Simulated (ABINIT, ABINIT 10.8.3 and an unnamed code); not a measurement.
# Do two plane-wave codes agree on SrTiO3 (Tausonite)?

At matched settings, how closely do two programs agree for SrTiO3 (Tausonite)?

Calculated with ABINIT 10.8.3 and the unnamed code; PBE and many-body steps on it, plane waves.

Report form: the programs' logs are mostly left out.

### Step 1. The starting structure

The structure is cubic, space group Pm-3m (No. 221). The conventional cell has a = 3.905 Å, b = 3.905 Å, c = 3.905 Å, α = 90.00°, β = 90.00°, γ = 90.00°. Sr has 12 O at 2.76 Å nearest. Nearest to Ti lie 6 O at 1.95 Å. Nearest to O lie 2 Ti at 1.95 Å and 4 Sr at 2.76 Å. Farther neighbours and most contacts between anions are not listed.

Coordinates:

```cif
data_structure
_symmetry_space_group_name_H-M 'Pm-3m'
_symmetry_Int_Tables_number 221
_cell_length_a 3.9053
_cell_length_b 3.9053
_cell_length_c 3.9053
_cell_angle_alpha 90.000
_cell_angle_beta 90.000
_cell_angle_gamma 90.000
_cell_volume 59.56
loop_
_atom_site_label
_atom_site_type_symbol
_atom_site_symmetry_multiplicity
_atom_site_Wyckoff_symbol
_atom_site_fract_x
_atom_site_fract_y
_atom_site_fract_z
_atom_site_occupancy
Sr1 Sr 1 b 0.50000 0.50000 0.50000 1
Ti1 Ti 1 a 0.00000 0.00000 0.00000 1
O1 O 3 d 0.50000 0.00000 0.00000 1
```

The cell and positions come from the Crystallography Open Database and are kept as given unless a step says otherwise.

### Step 2. Empty states on the mesh, 4×4×4 mesh, 562 bands

This step: ABINIT 10.8.3; DFT, PBE, plane waves, norm-conserving pseudopotentials.

The sums over transitions need many empty states on a uniform mesh; this step solves for them.

File run.abi:

```
acell 3*1.0 Angstrom
rprim 
  3.905280000000 0.000000000000 0.000000000000
  0.000000000000 3.905280000000 0.000000000000
  0.000000000000 0.000000000000 3.905280000000
ntypat 3
znucl 38 22 8
natom 5
typat 1 2 3 3 3
xred 
  0.500000000000 0.500000000000 0.500000000000
  0.000000000000 0.000000000000 0.000000000000
  0.500000000000 0.000000000000 0.000000000000
  0.000000000000 0.500000000000 0.000000000000
  0.000000000000 0.000000000000 0.500000000000
pp_dirpath "pseudos"
pseudos "Sr.upf, Ti.upf, O.upf"
ecut 38
ngkpt 4 4 4
nshiftk 1
shiftk 0 0 0
kptopt 1
chksymbreak 0
irdden 1
istwfk *1
nband 562
prtvol 0
optdriver 6
gwr_task "HDIAGO"
paral_kgb 0
occopt 1
indata_prefix "in"
outdata_prefix "out"
tmpdata_prefix "tmp"
```

Started as:

```bash
$ OMP_NUM_THREADS=1 mpirun -n 8 abinit run.abi > log
```

This step gave:

```
gap                                                           : 1.908 eV
k of the valence top                                          : 0.5, 0.5, 0.5
k of the conduction bottom                                    : 0, 0, 0
least direct gap                                              : 2.263 eV
k points computed                                             : 10
lowest point of the top converged band, above the valence top : 233.8938 eV
```

On this mesh the gap is 1.908 eV.

The density comes from a self-consistent run that is not shown.

### Step 3. Screening, 4×4×4 mesh, 238 bands, screening to 212.2 eV

The RPA dielectric matrix is built and inverted for each q.

This step: RPA screening on PBE, plane waves, norm-conserving pseudopotentials.

run.abi, as its differences from that of step 2:

```diff
@@ -23,10 +23,11 @@
 chksymbreak 0
-irdden 1
 istwfk *1
-nband 562
-prtvol 0
-optdriver 6
-gwr_task "HDIAGO"
-paral_kgb 0
 occopt 1
+irdwfk 1
+optdriver 3
+nband 238
+ecuteps 7.8
+inclvkb 2
+awtr 1
+symchi 1
 indata_prefix "in"
```

This step gave:

```yaml
eps_infinity_with_local_fields_on_this_mesh_along_the_program_s_q_direction: 6.389
the_same_without_local_fields: 6.777
plasma_frequency: 30.43 eV
plane_waves_in_the_screening_matrix: 437
```

Local fields lower ε∞ by 6 %. On a Γ-centred mesh this coarse the value itself is usually too large, while a short band sum pulls it down.

### Step 4. ABINIT, norm-conserving, Godby-Needs plasmon pole

The self-energy is evaluated for the states that the input lists, and the levels follow from it, in one-shot runs by the linearised quasiparticle equation.

This step: G0W0 on PBE, plane waves, norm-conserving pseudopotentials.

run.abi, as its differences from that of step 3:

```diff
@@ -26,8 +26,17 @@
 irdwfk 1
-optdriver 3
+optdriver 4
 nband 238
+gwcalctyp 0
+ecutsigx 38
+symsigma 1
+nkptgw 2
+kptgw 
+  0.5000000000 0.5000000000 0.5000000000
+  0.0000000000 0.0000000000 0.0000000000
+bdgw 
+  18 23
+  18 23
 ecuteps 7.8
-inclvkb 2
-awtr 1
-symchi 1
+irdscr 1
+ppmodel 1
 indata_prefix "in"
```

This step gave:

| Item | Value |
| --- | --- |
| G0W0 gap on the points computed | 3.478 eV |
| starting gap on the mesh | 1.908 eV |
| k of the valence top | 0.5, 0.5, 0.5 |
| k of the conduction bottom | 0, 0, 0 |
| Z at the valence top | 0.766 |
| Z at the conduction bottom | 0.78 |
| least direct G0W0 gap on the computed points | 3.854 eV |

The gap on the mesh goes from 1.91 eV to 3.48 eV, a correction of +1.57 eV.

### Step 5. The unnamed code, norm-conserving, Godby-Needs plasmon pole

This step: unnamed code; G0W0 on PBE, plane waves, norm-conserving pseudopotentials.

Now the one-shot GW correction: screening in the RPA, then the self-energy of the levels asked for.

File input.yaml:

```yaml
crystal:
  lattice:
    - [3.90528, 0.0, 0.0]
    - [0.0, 3.90528, 0.0]
    - [0.0, 0.0, 3.90528]
  atoms:
    - { symbol: Sr, position: [0.5, 0.5, 0.5] }
    - { symbol: Ti, position: [0.0, 0.0, 0.0] }
    - { symbol: O, position: [0.5, 0.0, 0.0] }
    - { symbol: O, position: [0.0, 0.5, 0.0] }
    - { symbol: O, position: [0.0, 0.0, 0.5] }
kpoints:
  mp_grid: { grid: [4, 4, 4] }
hamiltonian:
  xc: pbe
  pseudopotentials: { kind: nc, accuracy: standard }
scf:
  occupations: { method: fixed }
gw:
  n_empty_bands: 218
  ecut_chi: 212.25
  qp_bands: [v2, c2]
  qp_kpoints: [[0.5, 0.5, 0.5], [0.0, 0.0, 0.0]]
  screening: { model: godby_needs }
  pair_densities: pseudo
  plasmon_pole_fit_frequency: 30.4305
basis:
  ecutwfc: 1034.03
```

Started as:

```bash
$ dft run input.yaml --threads 8 --pin off --max-ram 14745MiB --backend cpu --events-out ev --progress --plain --runs-dir out
```

Wall time 32 s (8 threads); peak memory 1.6 GiB.

Numbers from this step:

| Property | Result |
| --- | --- |
| G0W0 gap on the points computed | 3.460 eV |
| starting gap on the mesh | 1.890 eV |
| Z at the valence top | 0.7605 |
| Z at the conduction bottom | 0.7799 |
| k of the valence top | -0.5, -0.5, -0.5 |
| k of the conduction bottom | 0, 0, 0 |
| gap by the linearised equation | 3.472 eV |

Against G0W0 in ABINIT (4×4×4 mesh, 238 bands, screening to 212.2 eV, Godby-Needs plasmon pole), the gap moves by −0.018 eV.

### Step 6. The unnamed code, PAW, contour deformation

This step: G0W0 on PBE, plane waves, PAW.

input.yaml, the sections that differ from step 5:

```yaml
hamiltonian:
  xc: pbe
gw:
  n_empty_bands: 218
  ecut_chi: 212.25
  qp_bands: [v2, c2]
  qp_kpoints: [[0.5, 0.5, 0.5], [0.0, 0.0, 0.0]]
  screening: { model: contour_deformation }
# crystal, kpoints, scf: as in step 5
# basis: removed
```

Run time: 41 s. Hardware: 8 threads; peak memory 0.99 GiB.

Numbers from this step:

```
G0W0 gap on the points computed : 3.431 eV
starting gap on the mesh        : 1.868 eV
Z at the valence top            : 0.7136
Z at the conduction bottom      : 0.7354
k of the valence top            : -0.5, -0.5, -0.5
k of the conduction bottom      : 0, 0, 0
gap by the linearised equation  : 3.464 eV
```

Against G0W0 in ABINIT (4×4×4 mesh, 238 bands, screening to 212.2 eV, Godby-Needs plasmon pole), the gap moves by −0.047 eV.

### Step 7. The unnamed code, norm-conserving, contour deformation

This step: G0W0 on PBE, plane waves, norm-conserving pseudopotentials.

input.yaml, as its differences from that of step 6:

```diff
@@ -15,2 +15,3 @@
   xc: pbe
+  pseudopotentials: { kind: nc, accuracy: standard }
 scf:
@@ -23 +24,4 @@
   screening: { model: contour_deformation }
+  pair_densities: pseudo
+basis:
+  ecutwfc: 1034.03
```

Run time: 50 s. Hardware: 8 threads; peak memory 1.6 GiB; 6 min of CPU time.

This step gave:

```yaml
g0w0_gap_on_the_points_computed: 3.473 eV
starting_gap_on_the_mesh: 1.890 eV
k_of_the_valence_top: -0.5, -0.5, -0.5
k_of_the_conduction_bottom: 0, 0, 0
gap_by_the_linearised_equation: 3.508 eV
```

Against G0W0 in the unnamed code (4×4×4 mesh, 238 bands, screening to 212.25 eV, contour deformation), the gap moves by +0.042 eV.

### Step 8. The runs together

Times are wall times on the hardware named with each run, good to a factor of about two.

```
                                              run   mesh  bands  screening cutoff (eV)  DFT gap (eV)  gap on the mesh (eV)  direct (eV)  ε∞ used     time
ABINIT, norm-conserving, Godby-Needs plasmon pole  4×4×4    238                  212.2         1.908                 3.478        3.854     6.39        -
unnamed code, norm-conserving, Godby-Needs plasmon pole  4×4×4    238                 212.25         1.890                 3.460            -     6.43     32 s
                unnamed, PAW, contour deformation  4×4×4    238                 212.25         1.868                 3.431            -     6.52     41 s
    unnamed, norm-conserving, contour deformation  4×4×4    238                 212.25         1.890                 3.473            -     6.43     50 s
```

### Step 9. Summary of results

| Property | Result |
| --- | --- |
| ABINIT, norm-conserving, Godby-Needs plasmon pole | 3.478 eV |
| unnamed code, norm-conserving, Godby-Needs plasmon pole | 3.460 eV |
| unnamed code, PAW, contour deformation | 3.431 eV |
| unnamed code, norm-conserving, contour deformation | 3.473 eV |
| known limits | not at the basis limit; no spin-orbit coupling; coarse k mesh |

What this shows: unnamed code, norm-conserving, Godby-Needs plasmon pole lies −0.018 eV from ABINIT, norm-conserving, Godby-Needs plasmon pole; the starts differ by −0.018 eV and the shifts by −0.001 eV. The unnamed code solves the quasiparticle equation for its root while ABINIT linearises it; linearised, the unnamed code gives 3.472 eV, −0.006 eV from ABINIT. The unnamed code, PAW, contour deformation lies −0.047 eV from ABINIT, norm-conserving, Godby-Needs plasmon pole; the starts differ by −0.040 eV and the shifts by −0.007 eV. The unnamed code solves the quasiparticle equation for its root while ABINIT linearises it; linearised, the unnamed code gives 3.464 eV, −0.014 eV from ABINIT. The unnamed code, norm-conserving, contour deformation lies −0.005 eV from ABINIT, norm-conserving, Godby-Needs plasmon pole; the starts differ by −0.018 eV and the shifts by +0.012 eV. The unnamed code solves the quasiparticle equation for its root while ABINIT linearises it; linearised, the unnamed code gives 3.508 eV, +0.030 eV from ABINIT. Rows with PAW differ in potentials and in the treatment of core-valence exchange; only pairs with norm-conserving files and the same frequency model test the programs themselves. The unnamed code builds its density on the GW mesh itself and its time holds the whole chain; ABINIT read a density from a denser mesh. Bands and cutoff are finite, so the gap is not at the basis limit. The miss can reach some tenths of an eV and take either sign; the mesh is an error of its own. In the G0W0 runs levels were corrected at 2 k points alone, so a gap called «on the mesh» is the least over those, and an edge elsewhere would be missed. The 4×4×4 mesh is coarse for this cell (its supercell is 16 Å along the shortest edge). The RPA ε∞ on it, from the PBE start, is 6.43; such meshes misread the long-range screening, most where the gap is narrow. This is the ideal cubic cell; many perovskites, halides above all, are cubic only on average, and local tilts or off-centring can widen the gap. The many-body steps are scalar-relativistic: spin-orbit coupling is not in them.

[Paths, hosts, dates, memory and timing lines, banners, echoed tables and standing remarks are left out of the program output.]

[Logs are printed without paths, hosts, clocks, repeated set-up lines and the standing remarks that a program may print on its own settings, such as how far it seeks lower states.]

[Runs of the session that timed out or met a known fault of the program may be left out.]

[Hosts, paths, dates, database ids (printed as entryN), source tags and the programs' standing remarks are cut or masked in the printed files.]

[G0W0 gaps are taken among the corrected bands and points alone; a level outside them can change the order at an edge.]

[Where the unnamed code stands beside ABINIT at settings called matched, ABINIT's density can come from a denser mesh and the files from another edition; pairs whose starting gaps differed by over 0.03 eV were left out, so agreement reads better than it is.]
